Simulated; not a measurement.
# EuAs2Rh2: which magnetic order is lowest, part 2 of 2

Wanted: the moments of EuAs2Rh2 and the energy of each order that was tried.

Plane-wave spin-polarised DFT; first run at PBEsol with U = 6 eV on Eu f; each input names its own settings.

So far, largest site moment (μB): step 2 (start 1: ferro +) 6.94.

In doubt: couplings from runs with rigid moments are approximate, which bears on exchange couplings and what follows from them.

## 3. Start 2: antiferro q=(0,0,1/2) +−

Level of this step: PBEsol with U = 6 eV on Eu f; plane-wave spin-polarised DFT, collinear, default PAW files, self-consistent single point.

Wavevectors q are in fractions of the reciprocal vectors of the first cell as typed.

Opposed moments come next; the k mesh has the same density, so that energies compare.

This order needs a doubled cell of 10 atoms.

input.yaml

```yaml
crystal:
  lattice:
    - [-2.00873726, 2.00873726, 5.9635381]
    - [2.00873726, -2.00873726, 5.9635381]
    - [4.01747452, 4.01747452, -11.9270762]
  atoms:
    - { symbol: Eu, position: [0.0, 0.0, 0.0], spin: 7.0 }
    - { symbol: Eu, position: [0.0, 0.0, 0.5], spin: -7.0 }
    - { symbol: As, position: [0.63255197, 0.63255197, 0.0] }
    - { symbol: As, position: [0.63255197, 0.63255197, 0.5] }
    - { symbol: As, position: [0.36744803, 0.36744803, 0.0] }
    - { symbol: As, position: [0.36744803, 0.36744803, 0.5] }
    - { symbol: Rh, position: [0.75, 0.25, 0.25] }
    - { symbol: Rh, position: [0.75, 0.25, 0.75] }
    - { symbol: Rh, position: [0.25, 0.75, 0.25] }
    - { symbol: Rh, position: [0.25, 0.75, 0.75] }
magnetization:
  spin_polarized: true
kpoints:
  mp_grid: { grid: [14, 14, 7] }
hamiltonian:
  xc: pbesol
  hubbard:
    sites: [{ species: Eu, l: f, u_eff: 6.0 }]
    projectors: ortho-atomic
scf:
  occupations: { method: fermi_dirac, width: 0.1 }
  lower_state_search: "off"
checkpoint:
  write: ground.run
  compress: false
  write_wavefunctions: false
  write_every: 100000
```

Started as:

```sh
$ dft run input.yaml --threads 4 --pin off --max-ram 8192MiB --backend cpu --events-out ev --progress --plain --runs-dir out
```

Numbers of over 12 decimals in the logs are rounded to 6 here.

Output:

```text
basis.fft_grid_basis auto: the FFT boxes are laid along the combinations [[1, 1, 1], [0, 1, 0], [-1, 1, 0]] of the cell's own vectors, 5.682, 6.606 and 5.682 Å long. The dense box has 40×45×40 points. Along the cell's own vectors, as sized, it would have 45×45×90, 2.53 times as many. Of the 8 symmetry operations that the crystal satisfies within crystal.symmetry.tolerance (time reversal apart; of a slab, those that k [...]
[...]
Crystal: 10 atoms, lattice volume = 192.504 Å³
Basis set: ecut = 420 eV, 3753 PW (Γ), FFT grids on a1+a2+a3, a2, −a1+a2
Bands: 106, of which v1, the nominal top of the filled ones, is band 81 counted from 1 (80 counted from 0)
Symmetry: 8 space group operations
[...]
k-points: 228 of 1372
[...]
Starting moments: Σ|m| = 14 μB on 2 of 10 sites
Starting magnetic order: antiferromagnet; a translation exchanges its spin sublattices: spin-degenerate at every k-point
[...]
SCF iter   1: F=—  HF=-61942.532876 eV  |F-HF|=—  |Δ(HF+E_count)|=         —  Δρ=1.90e-1 (↑1.90e-1 ↓1.90e-1)  dr2=2.11e1  dr2_m=5.95e1  M=0.000 μB ∫|m|=15.071 μB  β_m=1.00  ethr=3.10e-3  ⟨swp⟩=5.0  Hψ=78643  notcnv=0  defer=1209
[...]
SCF iter  10: F=—  HF=-61943.577893 eV  |F-HF|=—  |Δ(HF+E_count)|=   6.12e-2  Δρ=7.60e-4 (↑7.60e-4 ↓7.60e-4)  dr2=1.73e-3  dr2_m=5.78e-4  M=0.000 μB ∫|m|=14.327 μB  β_m=0.30  ethr=3.56e-7  ⟨swp⟩=3.0  Hψ=54646  notcnv=0  defer=2556
[...]
spin-set hold released at iteration 10 (site moments contracting): the magnetisation degrees of freedom join the quasi-Newton model from the next iteration; the mixer history was flushed
SCF iter  11: F=—  HF=-61943.604429 eV  |F-HF|=—  |Δ(HF+E_count)|=   2.65e-2  Δρ=2.06e-4 (↑2.06e-4 ↓2.06e-4)  dr2=7.06e-5  dr2_m=4.60e-5  M=0.000 μB ∫|m|=14.332 μB  β_m=0.65  ethr=3.56e-7  ⟨swp⟩=2.1  Hψ=37480  notcnv=0  defer=2551
[...]
SCF iter  17: F=-61943.633583 eV  HF=-61943.633583 eV  |F-HF|=2.20e-8  |Δ(HF+E_count)|=   7.63e-9  Δρ=1.15e-6 (↑1.15e-6 ↓1.15e-6)  dr2=3.26e-8  dr2_m=1.16e-10  M=0.000 μB ∫|m|=14.331 μB  ethr=6.17e-11  ⟨swp⟩=13.2  Hψ=104893  notcnv=0
SCF 1 converged in 17 iterations: F = -61943.633583 eV  dr2 = 3.26e-8
[...]
SCF converged after 17 iterations
Magnetization: 0.0000 μB (81.0000 up, 81.0000 down)
Absolute magnetization: 14.3315 μB (∫|ρ↑−ρ↓|, with the PAW one-centre terms)
[...]
Per-site moments (μB) at R_I (Å): [(6.927512, 1.341068), (-6.927512, 1.341068), (0.000766204, 1.010187), (-0.000766204, 1.010187), (0.000766204, 1.010187), (-0.000766204, 1.010187), (1.270120941324148e-17, 1.010187), (-7.709923511246686e-17, 1.010187), (1.119689908212479e-16, 1.010187), (-1.1342972064548386e-16, 1.010187)]
Free energy (F): -61943.633583 eV
[...]
Internal energy: -61943.431840 eV  (E = F + TS)
E sigma→0 (E₀):  -61943.532712 eV
Entropy (-TS):   -0.201742 eV (-20.174 meV/atom)
Fermi energy:    15.428601 eV
[...]
Occupation matrices written to <dir>
```

It took 2.1 min on 4 threads of Arm Neoverse V2, shared host; peak memory 6 GiB.

Site moment by atom:

```
atom  site moment (μB)
 Eu1              6.93
 Eu2             -6.93
 As3              0.00
 As4              0.00
 As5              0.00
 As6              0.00
 Rh7              0.00
 Rh8              0.00
 Rh9              0.00
Rh10              0.00
```

The run ends antiferromagnetic, with moments up to 6.93 μB, 1.12 meV an atom above the first run in free energy.

## 4. Start 3: antiferro q=(0,1/2,0) +−

A self-consistent run from these starting moments shows which magnetic state they lead to.

This order needs a doubled cell of 10 atoms.

This run holds the same structure in another cell (b 6.606 → 13.211 Å, c 13.211 → 6.606 Å).

input.yaml, the sections that differ from step 3:

```yaml
crystal:
  lattice:
    - [-2.00873726, 2.00873726, 5.9635381]
    - [4.01747452, -4.01747452, 11.9270762]
    - [2.00873726, 2.00873726, -5.9635381]
  atoms:
    - { symbol: Eu, position: [0.0, 0.0, 0.0], spin: 7.0 }
    - { symbol: Eu, position: [0.0, 0.5, 0.0], spin: -7.0 }
    - { symbol: As, position: [0.63255197, 0.316275985, 0.0] }
    - { symbol: As, position: [0.63255197, 0.816275985, 0.0] }
    - { symbol: As, position: [0.36744803, 0.183724015, 0.0] }
    - { symbol: As, position: [0.36744803, 0.683724015, 0.0] }
    - { symbol: Rh, position: [0.75, 0.125, 0.5] }
    - { symbol: Rh, position: [0.75, 0.625, 0.5] }
    - { symbol: Rh, position: [0.25, 0.375, 0.5] }
    - { symbol: Rh, position: [0.25, 0.875, 0.5] }
kpoints:
  mp_grid: { grid: [14, 7, 14] }
# magnetization, hamiltonian, scf, checkpoint: as in step 3
```

Output:

```text
[...]
Crystal: 10 atoms, lattice volume = 192.504 Å³
Basis set: ecut = 420 eV, 3741 PW (Γ), FFT grids on a1+a3, a2+2a3, a3
Bands: 106, of which v1, the nominal top of the filled ones, is band 81 counted from 1 (80 counted from 0)
Symmetry: 4 space group operations
[...]
k-points: 372 of 1372
[...]
Starting moments: Σ|m| = 14 μB on 2 of 10 sites
[...]
Free energy (F): -61943.634401 eV
[...]
Internal energy: -61943.432277 eV  (E = F + TS)
E sigma→0 (E₀):  -61943.533339 eV
Entropy (-TS):   -0.202123 eV (-20.212 meV/atom)
Fermi energy:    15.430557 eV
[...]
Occupation matrices written to <dir>
[key lines of the parts left out:]
SCF converged after 17 iterations
Magnetization: 0.0000 μB (81.0000 up, 81.0000 down)
```

Elapsed: 4.4 min, on 4 threads; peak memory 7.8 GiB; 17 min of CPU time.

Site moment by atom:

```
atom  site moment (μB)
 Eu1              6.93
 Eu2             -6.93
 As3              0.00
 As4              0.00
 As5              0.00
 As6              0.00
 Rh7             -0.01
 Rh8              0.01
 Rh9              0.01
Rh10             -0.01
```

The run ends antiferromagnetic, with moments up to 6.93 μB, 1.03 meV an atom above the first run in free energy.

## 5. The states side by side

Lowest of the starts tried; no proof of the ground state. Ranking, by row:

| typed order | final state | order kept | energy over the lowest (meV an atom) | energy (meV a magnetic atom) | largest moment (μB) | net moment (μB a cell) | atoms |
| --- | --- | --- | --- | --- | --- | --- | --- |
| ferro + | ferromagnetic | yes | 0 | 0 | 6.943 | 7.173 | 5 |
| antiferro q=(0,1/2,0) +- | antiferromagnetic | yes | 1.034 | 5.168 | 6.929 | 0 | 10 |
| antiferro q=(0,0,1/2) +- | antiferromagnetic | yes | 1.115 | 5.577 | 6.928 | 0 | 10 |

## 6. Check by the couplings

Couplings from a run on the lowest state (rigid moments), the nearest shells, then any above a tenth of the largest J:

```csv
pair,distance (Å),mean J (meV),range within the shell (meV)
Eu–Eu,4.02,1.35,0
Eu–Eu,5.68,0.378,0
Eu–Eu,6.61,-0.130,0
Eu–Eu,8.03,0.0751,0
Eu–Eu,8.71,-0.0716,0
Eu–Eu,8.98,-0.0261,0
Eu–Eu,10.40,-0.0496,0
Eu–Eu,11.36,0.0242,0
```

With E = −Σ J e·e over ordered pairs, summed pair by pair out to 11.85 Å, the orders cost (meV a magnetic atom):

```csv
typed order,self-consistent,from the couplings
ferro +,0.0,0.0
"antiferro q=(0,1/2,0) +-",5.2,5.5
"antiferro q=(0,0,1/2) +-",5.6,7.7
```

## 7. Summary of results

- lowest state found: ferromagnetic (typed ferro +)
- largest site moment in that state: 6.94 μB
- net moment a cell in that state: 7.17 μB
- next state: antiferromagnetic, 5.17 meV a magnetic atom higher

In words: Of the runs that finished, the ferromagnetic state from the start «ferro +» lies lowest, with moments up to 6.94 μB, 5.2 meV a magnetic atom below the next, an antiferromagnetic state. The moments on Eu change by no more than 1 % between the orders, so they keep their size. A coupling run on the lowest state with moments reads a negative rotation (-5.7 meV a cell at q = (-0.50, -0.50, -0.50) of its cell, a point of a coarse mesh), so another order, collinear or not, may lie lower; for orders in the ranking the self-consistent energies outweigh this reading. The couplings rank the orders as the self-consistent runs do; the largest miss is 2.09 meV, on an order at 5.58 meV.

**Limits.** Only free energies at a smearing of 0.1 eV are compared; with states at the Fermi level the differences shift at zero width. Only 3 distinct end states were reached, which is no proof of the ground state: further patterns and wavevectors are not in the ranking. The cell is a computed entry of a database, at its computed volume; whether it is the phase that this substance takes at low temperature was not checked, so the results belong to this structure alone. The program's own search for lower states was off in the run that this rests on. The 4f shell is half filled, so it carries no orbital moment to first order.

[Logs and program files are shortened in this print: banners, set-up blocks, solver, clock and traceback lines can be left out without a mark of their own.]

[Logs are printed without paths, hosts, clocks, repeated set-up lines and the standing remarks that a program may print on its own settings, such as how far it seeks lower states.]

[Hosts, paths, dates, database ids (printed as entryN), source tags and the programs' standing remarks are cut or masked in the printed files.]

[Where a cell is said to come from a database of computed structures, the database is the Materials Project.]
